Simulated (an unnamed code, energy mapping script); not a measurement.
# MnS2 monolayer: energy mapping under PBE+U with a computed U, part 2 of 3

Aim: the exchange couplings of MnS2 monolayer from the energies of a few collinear orders, and the ordering temperature that they give.

PBE with U on Mn d by linear response, ortho-atomic projectors; plane waves, U on orthogonalised atomic orbitals unless named otherwise, collinear spin, no spin–orbit coupling.

So far. Step 4 (Run 1 (parallel; cell A, 6 atoms)): The run ends ferromagnetic.

## Step 5: Compensated +− start in cell A (6 atoms)

Level of this step: PBE with U = 5.11 eV on Mn d, ortho-atomic projectors (unnamed code).

This order reverses 4 of the 6 neighbours at 3.36 Å, 4 of the 6 neighbours at 5.82 Å and 0 of the 6 neighbours at 6.72 Å, counted for an average magnetic atom.

input.yaml

```yaml
crystal:
  lattice:
    - [3.362157862, 0.0, 0.0]
    - [-3.362157862, 5.82342824, 0.0]
    - [0.0, 0.0, 17.614128]
  atoms:
    - { symbol: Mn, position: [0.0, 0.0, 0.5], spin: 4.5 }
    - { symbol: Mn, position: [0.0, 0.5, 0.5], spin: -4.5 }
    - { symbol: S, position: [0.333333333, 0.333333334, 0.574205] }
    - { symbol: S, position: [0.333333333, 0.833333333, 0.574205] }
    - { symbol: S, position: [0.666666667, 0.166666666, 0.425795] }
    - { symbol: S, position: [0.666666667, 0.666666667, 0.425795] }
magnetization:
  spin_polarized: true
kpoints:
  mp_grid: { grid: [10, 5, 1] }
hamiltonian:
  xc: pbe
  hubbard:
    sites:
      - { species: Mn, l: d, u_eff: 5.11 }
      - { site: 0, l: d, u_eff: 5.11, starting_ns: [{ spin: up, occupation_matrix: mn1_major }, { spin: down, occupation_matrix: mn1_minor }] }
      - { site: 1, l: d, u_eff: 5.11, starting_ns: [{ spin: up, occupation_matrix: mn1_minor }, { spin: down, occupation_matrix: mn1_major }] }
    projectors: ortho-atomic
    occupation_matrices:
      mn1_major:
        matrix:
          - [0.992, 0.0, 0.0, 0.0, 0.0]
          - [0.0, 0.874, 0.0, 0.0, -0.082]
          - [0.0, 0.0, 0.874, -0.082, 0.0]
          - [0.0, 0.0, -0.082, 0.937, 0.0]
          - [0.0, -0.082, 0.0, 0.0, 0.937]
      mn1_minor:
        matrix:
          - [0.054, 0.0, 0.0, 0.0, 0.0]
          - [0.0, 0.232, 0.0, 0.0, 0.124]
          - [0.0, 0.0, 0.232, 0.124, 0.0]
          - [0.0, 0.0, 0.124, 0.148, 0.0]
          - [0.0, 0.124, 0.0, 0.0, 0.148]
scf:
  occupations: { method: fermi_dirac, width: 0.05 }
output:
  eigenvalues: true
```

The run is started by

```bash
$ dft run input.yaml --threads 4 --pin off --max-ram 8192MiB --backend cpu --events-out ev --progress --plain --runs-dir out
```

Numbers of over 12 decimals in the logs are rounded to 6 here.

Log:

```text
[...]
Crystal: 6 atoms, lattice volume = 344.872 Å³
Basis set: ecut = 420 eV, 6743 PW (Γ)
Bands: 38, of which v1, the nominal top of the filled ones, is band 27 counted from 1 (26 counted from 0)
Symmetry: 4 space group operations
[...]
k-points: 18 of 50
[...]
Starting moments: Σ|m| = 9 μB on 2 of 6 sites
[...]
SCF iter  17: F=-11403.310794 eV  HF=-11403.310794 eV  |F-HF|=2.89e-9  |Δ(HF+E_count)|=   1.01e-8  Δρ=5.77e-7 (↑5.77e-7 ↓4.12e-7)  dr2=3.45e-9  dr2_m=3.39e-10  M=-0.000 μB ∫|m|=8.649 μB  ethr=1.85e-10  ⟨swp⟩=13.5  Hψ=5382  notcnv=0
SCF 1 converged in 17 iterations: F = -11403.310794 eV  dr2 = 3.45e-9
[...]
SCF converged after 17 iterations
Magnetization: -0.0000 μB (27.0000 up, 27.0000 down)
Absolute magnetization: 8.6451 μB (∫|ρ↑−ρ↓|, with the PAW one-centre terms)
[...]
Per-site moments (μB) at R_I (Å): [(3.439535, 0.965323), (-3.439537, 0.965323), (0.092792, 0.965323), (-0.092792, 0.965323), (-0.092792, 0.965323), (0.092792, 0.965323)]
Free energy (F): -11403.310794 eV
[...]
Internal energy: -11403.300861 eV  (E = F + TS)
E sigma→0 (E₀):  -11403.305827 eV
Entropy (-TS):   -0.009933 eV (-1.655 meV/atom)
Fermi energy:    -1.470052 eV
[...]
--- Specified on-site occupations, and those of the state reported ---
  electrons in the specified blocks: 10.8560 specified, 10.8929 found
[...]
--- Band table (eV; the first three rows and the last of 36) ---
  k-point 0 ↑: bands = [... 23 lower, -3.3601, -2.6467, -1.4746, -1.4668, -0.4142, -0.2548, 0.8087, 1.8182, ... 7 higher]
  k-point 1 ↑: bands = [... 23 lower, -3.1184, -2.4680, -2.0923, -1.7066, -0.5339, -0.2649, 0.8086, 1.8363, ... 7 higher]
  k-point 2 ↑: bands = [... 23 lower, -2.7172, -2.6881, -2.2020, -2.1736, -1.1543, -0.0754, 0.8022, 1.5562, ... 7 higher]
  k-point 17 ↓: bands = [... 23 lower, -3.9731, -3.9107, -3.1371, -3.1213, -1.2567, -0.5001, 1.0643, 1.6052, ... 7 higher]
Occupation matrices written to <dir>
```

The job ended after 10 s (4 threads of Arm Neoverse V2, shared host; peak memory 0.99 GiB; 39 s of CPU time).

Spin moment in the sphere by atom:

| atom | spin moment in the sphere (μB) |
| --- | --- |
| Mn1 | 3.44 |
| Mn2 | -3.44 |
| S3 | 0.09 |
| S4 | -0.09 |
| S5 | -0.09 |
| S6 | 0.09 |

The run ends antiferromagnetic, 99.01 meV a magnetic atom above the parallel order of its cell (energies taken at zero occupation width, not the printed F).

## Step 6: Run 3 (parallel; cell B, 9 atoms)

The parallel order again, as the reference for this cell.

input.yaml

```yaml
crystal:
  lattice:
    - [0.0, 5.82342824, 0.0]
    - [-5.043236793, 8.73514236, 0.0]
    - [0.0, 0.0, 17.614128]
  atoms:
    - { symbol: Mn, position: [0.0, 0.0, 0.5], spin: 4.5 }
    - { symbol: Mn, position: [0.0, 0.333333333, 0.5], spin: 4.5 }
    - { symbol: Mn, position: [0.0, 0.666666667, 0.5], spin: 4.5 }
    - { symbol: S, position: [0.333333333, 0.0, 0.574205] }
    - { symbol: S, position: [0.333333333, 0.333333334, 0.574205] }
    - { symbol: S, position: [0.333333333, 0.666666667, 0.574205] }
    - { symbol: S, position: [0.666666667, 0.666666666, 0.425795] }
    - { symbol: S, position: [0.666666667, 0.0, 0.425795] }
    - { symbol: S, position: [0.666666667, 0.333333333, 0.425795] }
magnetization:
  spin_polarized: true
kpoints:
  mp_grid: { grid: [9, 9, 1] }
hamiltonian:
  xc: pbe
  hubbard:
    sites:
      - { species: Mn, l: d, u_eff: 5.11 }
      - { site: 0, l: d, u_eff: 5.11, starting_ns: [{ spin: up, occupation_matrix: mn1_major }, { spin: down, occupation_matrix: mn1_minor }] }
      - { site: 1, l: d, u_eff: 5.11, starting_ns: [{ spin: up, occupation_matrix: mn1_major }, { spin: down, occupation_matrix: mn1_minor }] }
      - { site: 2, l: d, u_eff: 5.11, starting_ns: [{ spin: up, occupation_matrix: mn1_major }, { spin: down, occupation_matrix: mn1_minor }] }
    projectors: ortho-atomic
    occupation_matrices:
      mn1_major:
        matrix:
          - [0.992, 0.0, 0.0, 0.0, 0.0]
          - [0.0, 0.874, 0.0, 0.0, -0.082]
          - [0.0, 0.0, 0.874, -0.082, 0.0]
          - [0.0, 0.0, -0.082, 0.937, 0.0]
          - [0.0, -0.082, 0.0, 0.0, 0.937]
      mn1_minor:
        matrix:
          - [0.054, 0.0, 0.0, 0.0, 0.0]
          - [0.0, 0.232, 0.0, 0.0, 0.124]
          - [0.0, 0.0, 0.232, 0.124, 0.0]
          - [0.0, 0.0, 0.124, 0.148, 0.0]
          - [0.0, 0.124, 0.0, 0.0, 0.148]
scf:
  occupations: { method: fermi_dirac, width: 0.05 }
output:
  eigenvalues: true
```

Log:

```text
[...]
Crystal: 9 atoms, lattice volume = 517.308 Å³
Basis set: ecut = 420 eV, 10127 PW (Γ)
Bands: 57, of which v1, the nominal top of the filled ones, is band 41 counted from 1 (40 counted from 0)
Symmetry: 36 space group operations
[...]
k-points: 12 of 81
[...]
Starting moments: Σ|m| = 13.5 μB on 3 of 9 sites
[...]
k-point 1 ↑: bands = [... 37 lower, -4.2711, -4.0094, -3.8713, -3.6749, -3.5741, -2.3732, -1.4827, -1.3235, ... 12 higher]
  k-point 2 ↑: bands = [... 37 lower, -4.3263, -3.9767, -3.7147, -3.3815, -3.0677, -2.2052, -2.0113, -1.5929, ... 12 higher]
  k-point 11 ↓: bands = [... 37 lower, 0.7631, 0.7631, 1.6772, 1.6772, 1.6772, 1.7521, 1.7521, 1.7521, ... 12 higher]
Occupation matrices written to <dir>
[key lines of the parts left out:]
SCF converged after 15 iterations
Magnetization: 9.0001 μB (45.0001 up, 35.9999 down)
Free energy (F): -17105.269262 eV
Fermi energy:    -1.322306 eV
```

The job ended after 19 s (4 threads; peak memory 1.5 GiB; 72 s of CPU time).

The run ends ferromagnetic. For each magnetic atom its energy differs from the parallel run of the first cell by -2.15 meV, an error that one common reference would have brought in.

## Step 7: Uncompensated ++− start in cell B (9 atoms)

This order reverses 4 of the 6 neighbours at 3.36 Å, 0 of the 6 neighbours at 5.82 Å and 4 of the 6 neighbours at 6.72 Å, counted for an average magnetic atom.

Edit input.yaml of step 6 so:

```diff
@@ -8,3 +8,3 @@
     - { symbol: Mn, position: [0.0, 0.333333333, 0.5], spin: 4.5 }
-    - { symbol: Mn, position: [0.0, 0.666666667, 0.5], spin: 4.5 }
+    - { symbol: Mn, position: [0.0, 0.666666667, 0.5], spin: -4.5 }
     - { symbol: S, position: [0.333333333, 0.0, 0.574205] }
@@ -26,3 +26,3 @@
       - { site: 1, l: d, u_eff: 5.11, starting_ns: [{ spin: up, occupation_matrix: mn1_major }, { spin: down, occupation_matrix: mn1_minor }] }
-      - { site: 2, l: d, u_eff: 5.11, starting_ns: [{ spin: up, occupation_matrix: mn1_major }, { spin: down, occupation_matrix: mn1_minor }] }
+      - { site: 2, l: d, u_eff: 5.11, starting_ns: [{ spin: up, occupation_matrix: mn1_minor }, { spin: down, occupation_matrix: mn1_major }] }
     projectors: ortho-atomic
```

Log:

```text
[...]
Crystal: 9 atoms, lattice volume = 517.308 Å³
Basis set: ecut = 420 eV, 10127 PW (Γ)
Bands: 57, of which v1, the nominal top of the filled ones, is band 41 counted from 1 (40 counted from 0)
Symmetry: 12 space group operations
[...]
k-points: 12 of 81
[...]
Starting moments: Σ|m| = 13.5 μB on 3 of 9 sites
[...]
k-point 1 ↑: bands = [... 37 lower, -3.6979, -3.6477, -2.5069, -1.6792, -1.5067, -1.0487, -0.9849, -0.4163, ... 12 higher]
  k-point 2 ↑: bands = [... 37 lower, -3.5468, -3.2637, -2.3249, -2.2866, -1.8180, -1.1429, -0.8974, -0.5222, ... 12 higher]
  k-point 11 ↓: bands = [... 37 lower, -2.7378, -2.6642, -0.7582, -0.7582, 1.0607, 1.3714, 1.3714, 1.5942, ... 12 higher]
Occupation matrices written to <dir>
[key lines of the parts left out:]
SCF converged after 16 iterations
Magnetization: 3.0010 μB (42.0005 up, 38.9995 down)
Free energy (F): -17105.027747 eV
Fermi energy:    -1.343553 eV
```

The job ended after 18 s (4 threads; peak memory 1.6 GiB; 70 s of CPU time).

The run ends ferrimagnetic, 78.79 meV a magnetic atom above the parallel order of its cell (energies taken at zero occupation width, not the printed F).

## Step 8: Run 5 (parallel; cell C, 9 atoms)

The parallel order again, as the reference for this cell.

This run holds the same structure in another cell (a 5.823 → 3.362 Å, γ 30.0 → 120.0°).

input.yaml

```yaml
crystal:
  lattice:
    - [3.362157862, 0.0, 0.0]
    - [-5.043236793, 8.73514236, 0.0]
    - [0.0, 0.0, 17.614128]
  atoms:
    - { symbol: Mn, position: [0.0, 0.0, 0.5], spin: 4.5 }
    - { symbol: Mn, position: [0.0, 0.333333333, 0.5], spin: 4.5 }
    - { symbol: Mn, position: [0.0, 0.666666667, 0.5], spin: 4.5 }
    - { symbol: S, position: [0.333333333, 0.222222222, 0.574205] }
    - { symbol: S, position: [0.333333333, 0.555555556, 0.574205] }
    - { symbol: S, position: [0.333333333, 0.888888889, 0.574205] }
    - { symbol: S, position: [0.666666667, 0.111111111, 0.425795] }
    - { symbol: S, position: [0.666666667, 0.444444444, 0.425795] }
    - { symbol: S, position: [0.666666667, 0.777777778, 0.425795] }
magnetization:
  spin_polarized: true
kpoints:
  mp_grid: { grid: [9, 3, 1] }
hamiltonian:
  xc: pbe
  hubbard:
    sites:
      - { species: Mn, l: d, u_eff: 5.11 }
      - { site: 0, l: d, u_eff: 5.11, starting_ns: [{ spin: up, occupation_matrix: mn1_major }, { spin: down, occupation_matrix: mn1_minor }] }
      - { site: 1, l: d, u_eff: 5.11, starting_ns: [{ spin: up, occupation_matrix: mn1_major }, { spin: down, occupation_matrix: mn1_minor }] }
      - { site: 2, l: d, u_eff: 5.11, starting_ns: [{ spin: up, occupation_matrix: mn1_major }, { spin: down, occupation_matrix: mn1_minor }] }
    projectors: ortho-atomic
    occupation_matrices:
      mn1_major:
        matrix:
          - [0.992, 0.0, 0.0, 0.0, 0.0]
          - [0.0, 0.874, 0.0, 0.0, -0.082]
          - [0.0, 0.0, 0.874, -0.082, 0.0]
          - [0.0, 0.0, -0.082, 0.937, 0.0]
          - [0.0, -0.082, 0.0, 0.0, 0.937]
      mn1_minor:
        matrix:
          - [0.054, 0.0, 0.0, 0.0, 0.0]
          - [0.0, 0.232, 0.0, 0.0, 0.124]
          - [0.0, 0.0, 0.232, 0.124, 0.0]
          - [0.0, 0.0, 0.124, 0.148, 0.0]
          - [0.0, 0.124, 0.0, 0.0, 0.148]
scf:
  occupations: { method: fermi_dirac, width: 0.05 }
output:
  eigenvalues: true
```

Log:

```text
[...]
Crystal: 9 atoms, lattice volume = 517.308 Å³
Basis set: ecut = 420 eV, 10135 PW (Γ)
Bands: 57, of which v1, the nominal top of the filled ones, is band 41 counted from 1 (40 counted from 0)
Symmetry: 12 space group operations
[...]
k-points: 10 of 27
[...]
Starting moments: Σ|m| = 13.5 μB on 3 of 9 sites
[...]
k-point 1 ↑: bands = [... 37 lower, -3.2771, -3.1439, -3.0852, -2.2627, -2.1245, -1.9681, -1.8674, -1.4383, ... 12 higher]
  k-point 2 ↑: bands = [... 37 lower, -3.6116, -3.4392, -3.0364, -2.9059, -2.2627, -2.2046, -1.8674, -1.4383, ... 12 higher]
  k-point 9 ↓: bands = [... 37 lower, 0.9493, 1.1095, 1.3939, 1.3939, 1.5574, 1.7723, 1.9237, 1.9237, ... 12 higher]
Occupation matrices written to <dir>
[key lines of the parts left out:]
SCF converged after 13 iterations
Magnetization: 9.0004 μB (45.0002 up, 35.9998 down)
Free energy (F): -17105.267833 eV
Fermi energy:    -1.330809 eV
```

Wall time 13 s (4 threads); peak memory 1.4 GiB; 48 s of CPU time.

The run ends ferromagnetic. For each magnetic atom its energy differs from the parallel run of the first cell by -1.06 meV, an error that one common reference would have brought in.

## Step 9: Order 6: uncompensated ++−, cell C of 9 atoms

This order reverses 2.67 of the 6 neighbours at 3.36 Å, 4 of the 6 neighbours at 5.82 Å and 2.67 of the 6 neighbours at 6.72 Å, counted for an average magnetic atom.

Edit input.yaml of step 8 so:

```diff
@@ -8,3 +8,3 @@
     - { symbol: Mn, position: [0.0, 0.333333333, 0.5], spin: 4.5 }
-    - { symbol: Mn, position: [0.0, 0.666666667, 0.5], spin: 4.5 }
+    - { symbol: Mn, position: [0.0, 0.666666667, 0.5], spin: -4.5 }
     - { symbol: S, position: [0.333333333, 0.222222222, 0.574205] }
@@ -26,3 +26,3 @@
       - { site: 1, l: d, u_eff: 5.11, starting_ns: [{ spin: up, occupation_matrix: mn1_major }, { spin: down, occupation_matrix: mn1_minor }] }
-      - { site: 2, l: d, u_eff: 5.11, starting_ns: [{ spin: up, occupation_matrix: mn1_major }, { spin: down, occupation_matrix: mn1_minor }] }
+      - { site: 2, l: d, u_eff: 5.11, starting_ns: [{ spin: up, occupation_matrix: mn1_minor }, { spin: down, occupation_matrix: mn1_major }] }
     projectors: ortho-atomic
```

Log:

```text
[...]
Crystal: 9 atoms, lattice volume = 517.308 Å³
Basis set: ecut = 420 eV, 10135 PW (Γ)
Bands: 57, of which v1, the nominal top of the filled ones, is band 41 counted from 1 (40 counted from 0)
Symmetry: 4 space group operations
[...]
k-points: 10 of 27
[...]
Starting moments: Σ|m| = 13.5 μB on 3 of 9 sites
[...]
k-point 1 ↑: bands = [... 37 lower, -2.3802, -2.2081, -2.1922, -2.0774, -1.6380, -1.0317, -0.5056, -0.2031, ... 12 higher]
  k-point 2 ↑: bands = [... 37 lower, -2.8529, -2.3922, -2.3591, -2.0816, -1.6226, -0.8654, -0.6310, -0.5525, ... 12 higher]
  k-point 9 ↓: bands = [... 37 lower, -3.4093, -2.8973, -0.8527, -0.6644, 1.1197, 1.2261, 1.3024, 1.4659, ... 12 higher]
Occupation matrices written to <dir>
[key lines of the parts left out:]
SCF converged after 18 iterations
Magnetization: 3.0026 μB (42.0013 up, 38.9987 down)
Free energy (F): -17105.082199 eV
Fermi energy:    -1.339684 eV
```

Elapsed: 16 s, on 4 threads; peak memory 1.4 GiB.

The run ends ferrimagnetic, 60.13 meV a magnetic atom above the parallel order of its cell (energies taken at zero occupation width, not the printed F).

## Step 10: Run 7 (parallel; cell D, 12 atoms)

The parallel order again, as the reference for this cell.

input.yaml

```yaml
crystal:
  lattice:
    - [3.362157862, 0.0, 0.0]
    - [-6.724315724, 11.64685648, 0.0]
    - [0.0, 0.0, 17.614128]
  atoms:
    - { symbol: Mn, position: [0.0, 0.0, 0.5], spin: 4.5 }
    - { symbol: Mn, position: [0.0, 0.25, 0.5], spin: 4.5 }
    - { symbol: Mn, position: [0.0, 0.5, 0.5], spin: 4.5 }
    - { symbol: Mn, position: [0.0, 0.75, 0.5], spin: 4.5 }
    - { symbol: S, position: [0.333333333, 0.166666667, 0.574205] }
    - { symbol: S, position: [0.333333333, 0.416666667, 0.574205] }
    - { symbol: S, position: [0.333333333, 0.666666667, 0.574205] }
    - { symbol: S, position: [0.333333333, 0.916666667, 0.574205] }
    - { symbol: S, position: [0.666666667, 0.083333333, 0.425795] }
    - { symbol: S, position: [0.666666667, 0.333333333, 0.425795] }
    - { symbol: S, position: [0.666666667, 0.583333333, 0.425795] }
    - { symbol: S, position: [0.666666667, 0.833333333, 0.425795] }
magnetization:
  spin_polarized: true
kpoints:
  mp_grid: { grid: [10, 5, 1] }
hamiltonian:
  xc: pbe
  hubbard:
    sites:
      - { species: Mn, l: d, u_eff: 5.11 }
      - { site: 0, l: d, u_eff: 5.11, starting_ns: [{ spin: up, occupation_matrix: mn1_major }, { spin: down, occupation_matrix: mn1_minor }] }
      - { site: 1, l: d, u_eff: 5.11, starting_ns: [{ spin: up, occupation_matrix: mn1_major }, { spin: down, occupation_matrix: mn1_minor }] }
      - { site: 2, l: d, u_eff: 5.11, starting_ns: [{ spin: up, occupation_matrix: mn1_major }, { spin: down, occupation_matrix: mn1_minor }] }
      - { site: 3, l: d, u_eff: 5.11, starting_ns: [{ spin: up, occupation_matrix: mn1_major }, { spin: down, occupation_matrix: mn1_minor }] }
    projectors: ortho-atomic
    occupation_matrices:
      mn1_major:
        matrix:
          - [0.992, 0.0, 0.0, 0.0, 0.0]
          - [0.0, 0.874, 0.0, 0.0, -0.082]
          - [0.0, 0.0, 0.874, -0.082, 0.0]
          - [0.0, 0.0, -0.082, 0.937, 0.0]
          - [0.0, -0.082, 0.0, 0.0, 0.937]
      mn1_minor:
        matrix:
          - [0.054, 0.0, 0.0, 0.0, 0.0]
          - [0.0, 0.232, 0.0, 0.0, 0.124]
          - [0.0, 0.0, 0.232, 0.124, 0.0]
          - [0.0, 0.0, 0.124, 0.148, 0.0]
          - [0.0, 0.124, 0.0, 0.0, 0.148]
scf:
  occupations: { method: fermi_dirac, width: 0.05 }
output:
  eigenvalues: true
```

Log:

```text
[...]
Crystal: 12 atoms, lattice volume = 689.744 Å³
Basis set: ecut = 420 eV, 13507 PW (Γ)
Bands: 76, of which v1, the nominal top of the filled ones, is band 54 counted from 1 (53 counted from 0)
Symmetry: 16 space group operations
[...]
k-points: 18 of 50
[...]
Starting moments: Σ|m| = 18 μB on 4 of 12 sites
[...]
k-point 1 ↑: bands = [... 50 lower, -3.2867, -3.1584, -2.8559, -2.6890, -2.4465, -2.3981, -2.0430, -1.8416, ... 18 higher]
  k-point 2 ↑: bands = [... 50 lower, -3.1748, -2.9896, -2.9823, -2.7413, -2.3465, -2.2898, -2.0689, -1.7696, ... 18 higher]
  k-point 17 ↓: bands = [... 50 lower, 1.1571, 1.1571, 1.2808, 1.2808, 1.3976, 1.3976, 1.9214, 1.9214, ... 18 higher]
Occupation matrices written to <dir>
[key lines of the parts left out:]
SCF converged after 15 iterations
Magnetization: 12.0002 μB (60.0001 up, 47.9999 down)
Free energy (F): -22807.022910 eV
Fermi energy:    -1.311742 eV
```

Elapsed: 39 s, on 4 threads; peak memory 2.6 GiB; 2.5 min of CPU time.

The run ends ferromagnetic. For each magnetic atom its energy differs from the parallel run of the first cell by -1.31 meV, an error that one common reference would have brought in.

[end of part 2 of 3]

[Logs and program files are shortened in this print: banners, set-up blocks, solver, clock and traceback lines can be left out without a mark of their own.]

[Logs are printed without paths, hosts, clocks, repeated set-up lines and the standing remarks that a program may print on its own settings, such as how far it seeks lower states.]

[Hosts, paths, dates, database ids (printed as entryN), source tags and the programs' standing remarks are cut or masked in the printed files.]

[Where a cell is said to come from a database of computed structures, the database is the Materials Project.]
